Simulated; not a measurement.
## Phonons of Bi2Te3 (Tellurobismuthite, R-3m) against volume

Wanted: Grüneisen parameters and pressure coefficients of the modes of Bi2Te3 (Tellurobismuthite, R-3m).

Main program and level: unnamed code; DFT PBEsol+D3(BJ), scalar-relativistic, plane waves, PAW; PAW set soft_1.

**What experiment says.**

“Magnetic Transition to Antiferromagnetic Phase in Gadolinium Substituted Topological Insulator Bi2Te3” (2015, pmc:4431390) quotes from earlier work for Bi2Te3, rhombohedral Bi2Te3 type (hexagonal axes) (literature value for undoped Bi2Te3): lattice constant a (a, hexagonal cell) 4.383 Å [Cited literature experimental value, quoted in the theory part as input to the …]; lattice constant c (c, hexagonal cell) 30.487 Å [Cited literature experimental value, quoted in the theory part as input to the …].

For Bi2Te3, tetradymite (bulk crystal), “Phonon mode calculations and Raman spectroscopy of the bulk-insulating topological insulator BiSbTeSe2” (2018, arxiv:1811.12168) quotes earlier work: Raman mode (Eg (low)) 35.8 cm⁻¹ [comparison value; measurement temperature not stated]; Raman mode (A1g (low)) 62.5 cm⁻¹ [comparison value; measurement temperature not stated]; Raman mode (Eg (high)) 103 cm⁻¹ [comparison value; measurement temperature not stated]; Raman mode (A1g (high)) 134 cm⁻¹ [comparison value; measurement temperature not stated].

For Bi2Te3, rhombohedral tetradymite (single crystal cleaved to 6 micrometre thickness, 300 K), “Revealing electrically undetectable room temperature surface-mobility of bulky topological insulators by spectroscopic techniques” (2019, arxiv:1905.01429) gives, by terahertz time-domain spectroscopy: infrared mode (Eu infrared-active phonon (alpha phonon), TO at Gamma) 1.7 THz [Asymmetric Fano-like line; bulk spectrum extracted by transfer-matrix modelling of …].

Most raw output is cut from this account.

### Step 1. The structure

The structure is trigonal, space group R-3m (No. 166). Conventional cell: a = 4.386 Å, b = 4.386 Å, c = 30.497 Å, α = 90.00°, β = 90.00°, γ = 120.00°. Te has 6 Bi at 3.25 Å nearest. Nearest to Te lie 3 Bi at 3.07 Å. Bi has 6 Te at 3.07 to 3.25 Å nearest. Farther neighbours and most contacts between anions are not listed.

### Step 2. Bringing the structure to rest

Harmonic phonons are second derivatives at a point where the forces vanish, and they are wanted at zero stress, so atoms and cell are relaxed first.

Contents of input.yaml:

```yaml
crystal:
  lattice:
    - [2.193, 1.2661291403, 10.1656666667]
    - [-2.193, 1.2661291403, 10.1656666667]
    - [0.0, -2.5322582807, 10.1656666667]
  atoms:
    - { symbol: Te, position: [1.0, 0.0, 0.0] }
    - { symbol: Te, position: [0.2095, 0.2095, 0.2095] }
    - { symbol: Te, position: [0.7905, 0.7905, 0.7905] }
    - { symbol: Bi, position: [0.4, 0.4, 0.4] }
    - { symbol: Bi, position: [0.6, 0.6, 0.6] }
kpoints:
  mp_grid: { grid: [9, 9, 9] }
hamiltonian:
  xc: pbesol
  dispersion: d3bj
  pseudopotentials: { kind: paw, paw: { folder: soft_1 }, xc_functional: pbe }
scf:
  occupations: { method: gaussian, width: 0.01 }
output:
  forces: true
  stress: true
  eigenvalues: true
  write_density: true
  write_potential: true
  elf: true
  volumetric_format: npy
relax:
  adjacent_minimum: "off"
  f_tol: 0.005
  max_steps: 80
  cell: { stress_tol: 0.05 }
```

Run with:

```console
$ dft run input.yaml --threads 8 --pin off --max-ram 16384MiB --backend cpu --events-out ev --progress --plain --runs-dir out
```

Elapsed: 43 s, on 8 threads of Arm Neoverse V1, shared host; peak memory 0.97 GiB.

Step by step:

```csv
step,energy less that of the first step (eV),largest force component (eV/Å),pressure (GPa),volume (Å³)
1,0.0000,0.1249,-2.66,169.36
2,-0.0369,0.4496,2.26,155.38
3,-0.0843,0.0048,-0.15,159.80
4,-0.0860,0.0105,-0.03,159.44
5,-0.0861,0.0054,0.00,159.28
6,-0.0861,0.0007,0.00,159.27
7*,-0.0847,0.0008,0.00,159.27
```

Relaxation steps marked * repeat the geometry before them on a plane-wave basis chosen anew for their cell, so energy and pressure can jump there.

The run keeps the 12 symmetry operations that it works with, so distortions that break them were not tested.

```csv
"conventional cell, symmetrised",before,after,change
a (Å),4.386,4.316,-1.6 %
b (Å),4.386,4.316,-1.6 %
c (Å),30.497,29.621,-2.9 %
volume (Å³/atom),33.87,31.85,-6.0 %
```

The atoms that moved most (Å, as changes of fractional coordinates times the final cell):

```csv
atom,dx,dy,dz,length
Te2,0.000,0.000,-0.062,0.062
Te3,0.000,0.000,0.062,0.062
Bi4,0.000,0.000,0.022,0.022
Bi5,0.000,0.000,-0.022,0.022
```

Final coordinates:

```xyz
5
Lattice="2.1579 1.2459 9.8737 -2.1579 1.2459 9.8737 0.0000 -2.4917 9.8737" Properties=species:S:1:pos:R:3 pbc="T T T"
Te    2.1579    1.2459    9.8737
Te    0.0000    0.0000    6.1434
Te    0.0000    0.0000   23.4778
Bi    0.0000    0.0000   11.8701
Bi    0.0000    0.0000   17.7512
```

This step gave:

```yaml
pressure: -0.002631 GPa
gap_on_the_k_mesh: 0.1795 eV
volume_per_atom: 31.85 Å³
```

Valence density in the ac plane of the conventional cell at fractional y = 0.000, with atoms of Te and Bi within 0.2 Å of it. It is the smooth field of the valence electrons, not physical close to the nuclei.

Ten steps, logarithmic in the rise over the least value, from '_' (0.03 × 1e0 e/Å³) to '@' (7.77 × 1e0 e/Å³), each cell a mean:
```
@@##++--::........::--==**%%
..........::::::::::........
______..::::------::..______
............::::::..........
@@%%**--::..______..--==##@@
%%##++--::::......::--==**%%
..........::::::::::........
______....::::--::::..______
==--::::::::::::::::::::--==
@@%%##==::........::--++%%@@
++==--::::::::::::::::::==++
________..::::::::....______
______....::::::::....______
**++==--::::::::::::::--++**
@@%%##==::........::--++##@@
--::::..::::::::::::..::::::
______....::::::::::..______
..........::::::::::........
@@%%**--::........::--==##@@
@@%%++--::..______..::==**%%
..........::::::::..........
______....::------::..______
..........::::::::::........
@@%%**--::........::--==##@@
```
Columns run along a (4.3 Å), rows up along c (29.6 Å), edges of the conventional cell, whose origin can differ from the input's. Atoms in or near the plane, at fractional coordinates: Te at (0.00, 0.00), Te at (0.00, 0.21), Te at (0.00, 0.79), Bi at (0.00, 0.40), Bi at (0.00, 0.60).

ELF in the ac plane of the conventional cell at fractional y = 0.000, with atoms of Te and Bi within 0.2 Å of it. It is the smooth field of the valence electrons, not physical close to the nuclei.

Values, 24 rows by 14 columns, each cell a mean:
```
0.31 0.37 0.48 0.53 0.47 0.30 0.17 0.15 0.22 0.38 0.52 0.52 0.43 0.33
0.23 0.21 0.19 0.19 0.24 0.31 0.35 0.36 0.33 0.28 0.21 0.18 0.20 0.22
0.03 0.05 0.12 0.25 0.41 0.52 0.57 0.58 0.55 0.48 0.34 0.18 0.07 0.03
0.30 0.27 0.23 0.23 0.31 0.42 0.50 0.52 0.47 0.37 0.26 0.22 0.25 0.29
0.25 0.32 0.47 0.55 0.48 0.28 0.12 0.09 0.18 0.38 0.54 0.52 0.40 0.28
0.29 0.35 0.46 0.53 0.49 0.35 0.23 0.21 0.27 0.42 0.53 0.51 0.41 0.31
0.21 0.20 0.19 0.20 0.24 0.30 0.33 0.34 0.32 0.27 0.22 0.19 0.19 0.20
0.04 0.06 0.12 0.25 0.39 0.49 0.54 0.54 0.52 0.46 0.33 0.17 0.08 0.04
0.30 0.30 0.29 0.30 0.36 0.45 0.51 0.52 0.49 0.41 0.33 0.28 0.29 0.30
0.20 0.24 0.37 0.40 0.32 0.22 0.17 0.16 0.18 0.26 0.36 0.41 0.31 0.20
0.28 0.29 0.30 0.35 0.43 0.50 0.53 0.54 0.52 0.47 0.39 0.32 0.30 0.29
0.04 0.05 0.10 0.19 0.31 0.40 0.44 0.44 0.42 0.36 0.26 0.15 0.07 0.04
0.06 0.07 0.12 0.23 0.36 0.45 0.48 0.49 0.48 0.42 0.30 0.17 0.09 0.06
0.30 0.31 0.33 0.35 0.41 0.46 0.49 0.49 0.48 0.44 0.38 0.34 0.32 0.30
0.23 0.26 0.38 0.40 0.31 0.21 0.16 0.16 0.18 0.26 0.36 0.41 0.33 0.23
0.26 0.25 0.25 0.29 0.40 0.50 0.56 0.57 0.54 0.45 0.34 0.27 0.25 0.25
0.03 0.05 0.10 0.21 0.35 0.45 0.50 0.50 0.48 0.41 0.29 0.16 0.07 0.04
0.27 0.27 0.25 0.24 0.26 0.30 0.33 0.34 0.32 0.28 0.24 0.24 0.26 0.27
0.23 0.29 0.44 0.55 0.53 0.36 0.21 0.18 0.27 0.45 0.56 0.51 0.37 0.25
0.33 0.39 0.49 0.52 0.44 0.25 0.13 0.11 0.17 0.34 0.49 0.53 0.45 0.36
0.22 0.20 0.18 0.22 0.35 0.48 0.56 0.58 0.53 0.42 0.28 0.19 0.18 0.21
0.03 0.05 0.11 0.23 0.38 0.48 0.53 0.54 0.51 0.44 0.31 0.17 0.08 0.04
0.30 0.28 0.25 0.23 0.24 0.29 0.33 0.34 0.32 0.27 0.23 0.23 0.26 0.29
0.24 0.31 0.45 0.55 0.52 0.32 0.16 0.13 0.22 0.42 0.55 0.52 0.38 0.26
```
Columns run along a (4.3 Å), rows up along c (29.6 Å), edges of the conventional cell, whose origin can differ from the input's. Atoms in or near the plane, at fractional coordinates: Te at (0.00, 0.00), Te at (0.00, 0.21), Te at (0.00, 0.79), Bi at (0.00, 0.40), Bi at (0.00, 0.60).

Electrostatic potential energy in the ac plane of the conventional cell at fractional y = 0.000, with atoms of Te and Bi within 0.2 Å of it. With pseudopotentials it is smooth inside the atoms' cores, unlike the true potential.

Ten even steps from '0' (-29 eV) to '9' (14 eV), each cell a mean:
```
55479999998645
99999888889999
99999888899999
99999999999999
65369999998535
55578999998645
99999888889999
99999988899999
67899999999876
00058999997300
56789988999865
99999999999999
99999988999999
44689999998754
00158999997300
88899998999988
99999988899999
99999888889999
64468999998535
65479999998645
99999998999999
99999888899999
99999888889999
65468999998535
```
Columns run along a (4.3 Å; values clipped at the 3rd and 97th percentile), rows up along c (29.6 Å), edges of the conventional cell, whose origin can differ from the input's. Atoms in or near the plane, at fractional coordinates: Te at (0.00, 0.00), Te at (0.00, 0.21), Te at (0.00, 0.79), Bi at (0.00, 0.40), Bi at (0.00, 0.60).

In this step the volume went from 33.87 to 31.85 Å³/atom.

### Step 3. Tight relaxation

Phonons need small forces and stress, so the relaxation is finished with tight tolerances on 9×9×9 k points.

input.yaml, the sections that differ from step 2:

```yaml
crystal:
  lattice:
    - [2.1578921151, 1.2458595935, 9.8737487345]
    - [-2.1578921151, 1.2458595935, 9.8737487345]
    - [0.0, -2.4917191871, 9.8737487345]
  atoms:
    - { symbol: Te, position: [1.0, 0.0, 0.0] }
    - { symbol: Te, position: [0.2073989951, 0.2073989951, 0.2073989951] }
    - { symbol: Te, position: [0.7926010049, 0.7926010049, 0.7926010049] }
    - { symbol: Bi, position: [0.4007287574, 0.4007287574, 0.4007287574] }
    - { symbol: Bi, position: [0.5992712426, 0.5992712426, 0.5992712426] }
output:
  forces: true
  stress: true
  eigenvalues: true
relax:
  adjacent_minimum: "off"
  f_tol: 0.001
  max_steps: 60
  cell: { stress_tol: 0.01 }
# kpoints, hamiltonian, scf: as in step 2
```

The job ended after 12 s (8 threads; peak memory 0.91 GiB).

Little changed from the start: no atom moved by 0.005 Å and no cell edge by 0.1 %.

The largest force component left is 0.79 meV/Å and the pressure is -0.003 GPa, within the tolerances set. The cell now holds 31.85 Å³/atom.

### Step 4. Zone-centre response at rest

Phonons follow from the second derivative of the energy, found here by linear response.

The modes at rest are the reference of the series.

input.yaml, as its differences from that of step 3:

```diff
@@ -20,9 +20,4 @@
 output:
-  forces: true
-  stress: true
   eigenvalues: true
-relax:
-  adjacent_minimum: "off"
-  f_tol: 0.001
-  max_steps: 60
-  cell: { stress_tol: 0.01 }
+phonons:
+  method: dfpt
```

Run time: 6.3 min. Hardware: 8 threads; peak memory 4.8 GiB.

Numbers from this step:

```
sum-rule residual before enforcement                    : 2.37e-4 eV/Å²
point group                                             : -3m
highest optical mode at the zone centre (no LO-TO term) : 144.8 cm⁻¹
lowest optical zone-centre mode                         : 45.95 cm⁻¹
```

Without the LO-TO term. Patterns of degenerate modes are one choice out of their space. Modes at Γ, with each element's share of the kinetic energy:

```csv
mode,frequency (cm⁻¹),symmetry,Te %,Bi %
1,0.0,acoustic,48,52
2,0.0,acoustic,48,52
3,0.0,acoustic,48,52
4,46.0,Eg,26,74
5,46.0,Eg,26,74
6,70.6,A1g,43,57
7,77.8,Eu,57,43
8,77.8,Eu,57,43
9,103.0,Eu,95,5
10,103.0,Eu,95,5
11,108.3,A2u,91,9
12,117.4,Eg,74,26
13,117.4,Eg,74,26
14,132.2,A2u,61,39
15,144.8,A1g,57,43
```

Displacements in mode 5 (46.0 cm⁻¹), the largest set to 1:
```
Te1  0.00  0.00  0.00
Te2 -0.77  0.07  0.00
Te3  0.77 -0.07  0.00
Bi4  1.00 -0.09  0.00
Bi5 -1.00  0.09  0.00
```

Displacements in mode 8 (77.8 cm⁻¹), the largest set to 1:
```
Te1  1.00 -0.01  0.00
Te2  0.41 -0.01  0.00
Te3  0.41 -0.01  0.00
Bi4 -0.56  0.01  0.00
Bi5 -0.56  0.01  0.00
```

Before it was imposed, the acoustic sum rule was missed by 2.4e-4 eV/Å². Small misses are needed for a sound result but don't prove that mesh and cutoff are converged. The lowest optical mode is real, 46.0 cm⁻¹.

### Step 5. A member of the series: 1.06 times the volume at rest

The cell is set to 1.06 times the volume at rest, and shape and atoms relax at that volume.

input.yaml, the sections that differ from step 4:

```yaml
crystal:
  lattice:
    - [2.1975715089, 1.2687685022, 10.0916309694]
    - [-2.1975715089, 1.2687685022, 10.0916309694]
    - [0.0, -2.5375370045, 10.0916309694]
  atoms:
    - { symbol: Te, position: [1.0, 0.0, 0.0] }
    - { symbol: Te, position: [0.2091699249, 0.2091699249, 0.2091699249] }
    - { symbol: Te, position: [0.7908300751, 0.7908300751, 0.7908300751] }
    - { symbol: Bi, position: [0.4001607476, 0.4001607476, 0.4001607476] }
    - { symbol: Bi, position: [0.5998392524, 0.5998392524, 0.5998392524] }
output:
  forces: true
  stress: true
  eigenvalues: true
relax:
  adjacent_minimum: "off"
  f_tol: 0.001
  max_steps: 60
  cell: { stress_tol: 0.01, fix: [volume] }
# kpoints, hamiltonian, scf: as in step 4
# phonons: removed
```

The job ended after 37 s (8 threads; peak memory 0.96 GiB).

Relaxation path:

```
step  energy less that of the first step (eV)  largest force component (eV/Å)  pressure (GPa)  volume (Å³)
   1                                   0.0000                          0.1163           -2.58       168.83
   2                                  -0.0022                          0.0581           -2.25       168.83
   3                                  -0.0031                          0.0036           -2.29       168.83
   4                                  -0.0032                          0.0047           -2.26       168.83
   5                                  -0.0032                          0.0021           -2.25       168.83
   6                                  -0.0032                          0.0001           -2.25       168.83
  7*                                  -0.0032                          0.0001           -2.25       168.83
```

Relaxation steps marked * repeat the geometry before them on a plane-wave basis chosen anew for their cell, so energy and pressure can jump there.

Forces are held to the 12 operations that the run works with; a distortion that breaks them can't arise in this run.

```
conventional cell, symmetrised  before   after  change
                         a (Å)   4.395   4.388  -0.2 %
                         b (Å)   4.395   4.388  -0.2 %
                         c (Å)  30.275  30.377  +0.3 %
              volume (Å³/atom)   33.77   33.77  -0.0 %
```

The atoms that moved most (Å, as changes of fractional coordinates times the final cell):

```csv
atom,dx,dy,dz,length
Te2,0.000,0.000,0.034,0.034
Te3,0.000,0.000,-0.034,0.034
Bi4,0.000,0.000,-0.013,0.013
Bi5,0.000,0.000,0.013,0.013
```

The relaxed structure:

```xyz
5
Lattice="2.1939 1.2666 10.1258 -2.1939 1.2666 10.1258 0.0000 -2.5333 10.1258" Properties=species:S:1:pos:R:3 pbc="T T T"
Te    2.1939    1.2666   10.1258
Te    0.0000    0.0000    6.3884
Te    0.0000    0.0000   23.9891
Bi    0.0000    0.0000   12.1426
Bi    0.0000    0.0000   18.2349
```

Numbers from this step:

- pressure: -2.248 GPa
- gap on the k-mesh: 0.2234 eV
- volume per atom: 33.77 Å³

The largest force component left is 0.13 meV/Å, at a pressure of -2.25 GPa.

### Step 6. Modes of this member: 1.06 times the volume at rest

The zone-centre modes follow for 1.06 times the volume at rest.

input.yaml, the sections that differ from step 5:

```yaml
crystal:
  lattice:
    - [2.1938592804, 1.2666252461, 10.1258119544]
    - [-2.1938592804, 1.2666252461, 10.1258119544]
    - [0.0, -2.5332504922, 10.1258119544]
  atoms:
    - { symbol: Te, position: [1.0, 0.0, 0.0] }
    - { symbol: Te, position: [0.2102998039, 0.2102998039, 0.2102998039] }
    - { symbol: Te, position: [0.7897001961, 0.7897001961, 0.7897001961] }
    - { symbol: Bi, position: [0.3997233114, 0.3997233114, 0.3997233114] }
    - { symbol: Bi, position: [0.6002766886, 0.6002766886, 0.6002766886] }
output:
  eigenvalues: true
phonons:
  method: dfpt
# kpoints, hamiltonian, scf: as in step 5
# relax: removed
```

Elapsed: 6.5 min, on 8 threads; peak memory 5.1 GiB; 51 min of CPU time.

This step gave:

* sum-rule residual before enforcement: 2.76e-4 eV/Å²
* highest optical mode at the zone centre (no LO-TO term): 138.2 cm⁻¹
* lowest optical zone-centre mode: 40.11 cm⁻¹

Without the LO-TO term. Patterns of degenerate modes are one choice out of their space. The modes at Γ (shares of kinetic energy by element, %):

| mode | frequency (cm⁻¹) | symmetry | Te % | Bi % |
| --- | --- | --- | --- | --- |
| 1 | 0.0 | acoustic | 48 | 52 |
| 2 | 0.0 | acoustic | 48 | 52 |
| 3 | 0.0 | acoustic | 48 | 52 |
| 4 | 40.1 | Eg | 29 | 71 |
| 5 | 40.1 | Eg | 29 | 71 |
| 6 | 59.8 | A1g | 47 | 53 |
| 7 | 68.6 | Eu | 57 | 43 |
| 8 | 68.6 | Eu | 57 | 43 |
| 9 | 99.3 | Eu | 95 | 5 |
| 10 | 99.3 | Eu | 95 | 5 |
| 11 | 103.3 | A2u | 92 | 8 |
| 12 | 109.2 | Eg | 71 | 29 |
| 13 | 109.2 | Eg | 71 | 29 |
| 14 | 128.2 | A2u | 60 | 40 |
| 15 | 138.2 | A1g | 53 | 47 |

Without the LO-TO term the lowest optical mode is real, 40.1 cm⁻¹, and the highest lies at 138.2 cm⁻¹.

Between step 4 and this run (volume ratio 1.06) the value for the highest optical mode at the zone centre (no LO-TO term) moves from 145 cm⁻¹ to 138 cm⁻¹ (-5 %).

### Step 7. A member of the series: 0.92 times the volume at rest

The cell is set to 0.92 times the volume at rest, and shape and atoms relax at that volume.

input.yaml, the sections that differ from step 6:

```yaml
crystal:
  lattice:
    - [2.0948966833, 1.2094891639, 9.6383820359]
    - [-2.0948966833, 1.2094891639, 9.6383820359]
    - [0.0, -2.4189783282, 9.6383820359]
  atoms:
    - { symbol: Te, position: [1.0, 0.0, 0.0] }
    - { symbol: Te, position: [0.2054756088, 0.2054756088, 0.2054756088] }
    - { symbol: Te, position: [0.7945243912, 0.7945243912, 0.7945243912] }
    - { symbol: Bi, position: [0.4011376951, 0.4011376951, 0.4011376951] }
    - { symbol: Bi, position: [0.5988623049, 0.5988623049, 0.5988623049] }
output:
  forces: true
  stress: true
  eigenvalues: true
relax:
  adjacent_minimum: "off"
  f_tol: 0.001
  max_steps: 60
  cell: { stress_tol: 0.01, fix: [volume] }
# kpoints, hamiltonian, scf: as in step 6
# phonons: removed
```

It took 24 s on 8 threads; peak memory 0.88 GiB; 3.1 min of CPU time.

Relaxation path:

| step | energy less that of the first step (eV) | largest force component (eV/Å) | pressure (GPa) | volume (Å³) |
| --- | --- | --- | --- | --- |
| 1 | 0.0000 | 0.1262 | 5.28 | 146.53 |
| 2 | -0.0001 | 0.1283 | 4.89 | 146.53 |
| 3 | -0.0021 | 0.0015 | 5.07 | 146.53 |
| 4 | -0.0021 | 0.0002 | 5.07 | 146.53 |
| 5* | -0.0021 | 0.0002 | 5.07 | 146.53 |

Relaxation steps marked * repeat the geometry before them on a plane-wave basis chosen anew for their cell, so energy and pressure can jump there.

The run keeps the 12 symmetry operations that it works with, so distortions that break them were not tested.

```csv
"conventional cell, symmetrised",before,after,change
a (Å),4.190,4.184,-0.1 %
b (Å),4.190,4.184,-0.1 %
c (Å),28.915,28.997,+0.3 %
volume (Å³/atom),29.31,29.31,+0.0 %
```

The atoms that moved most (Å, as changes of fractional coordinates times the final cell):

| atom | dx | dy | dz | length |
| --- | --- | --- | --- | --- |
| Te3 | 0.000 | 0.000 | 0.015 | 0.015 |
| Te2 | 0.000 | 0.000 | -0.015 | 0.015 |

Final coordinates:

```xyz
5
Lattice="2.0919 1.2078 9.6656 -2.0919 1.2078 9.6656 0.0000 -2.4156 9.6656" Properties=species:S:1:pos:R:3 pbc="T T T"
Te    2.0919    1.2078    9.6656
Te    0.0000    0.0000    5.9431
Te    0.0000    0.0000   23.0538
Bi    0.0000    0.0000   11.6338
Bi    0.0000    0.0000   17.3632
```

This step gave:

| Quantity | Value |
| --- | --- |
| pressure | 5.072 GPa |
| gap on the k-mesh | 0.1924 eV |
| volume per atom | 29.31 Å³ |

The largest force component left is 0.24 meV/Å, at a pressure of 5.07 GPa.

[end of part 1 of 2]

[Logs are printed without paths, hosts, clocks, repeated set-up lines and the standing remarks that a program may print on its own settings, such as how far it seeks lower states.]

[Hosts, paths, dates, database ids (printed as entryN), source tags and the programs' standing remarks are cut or masked in the printed files.]
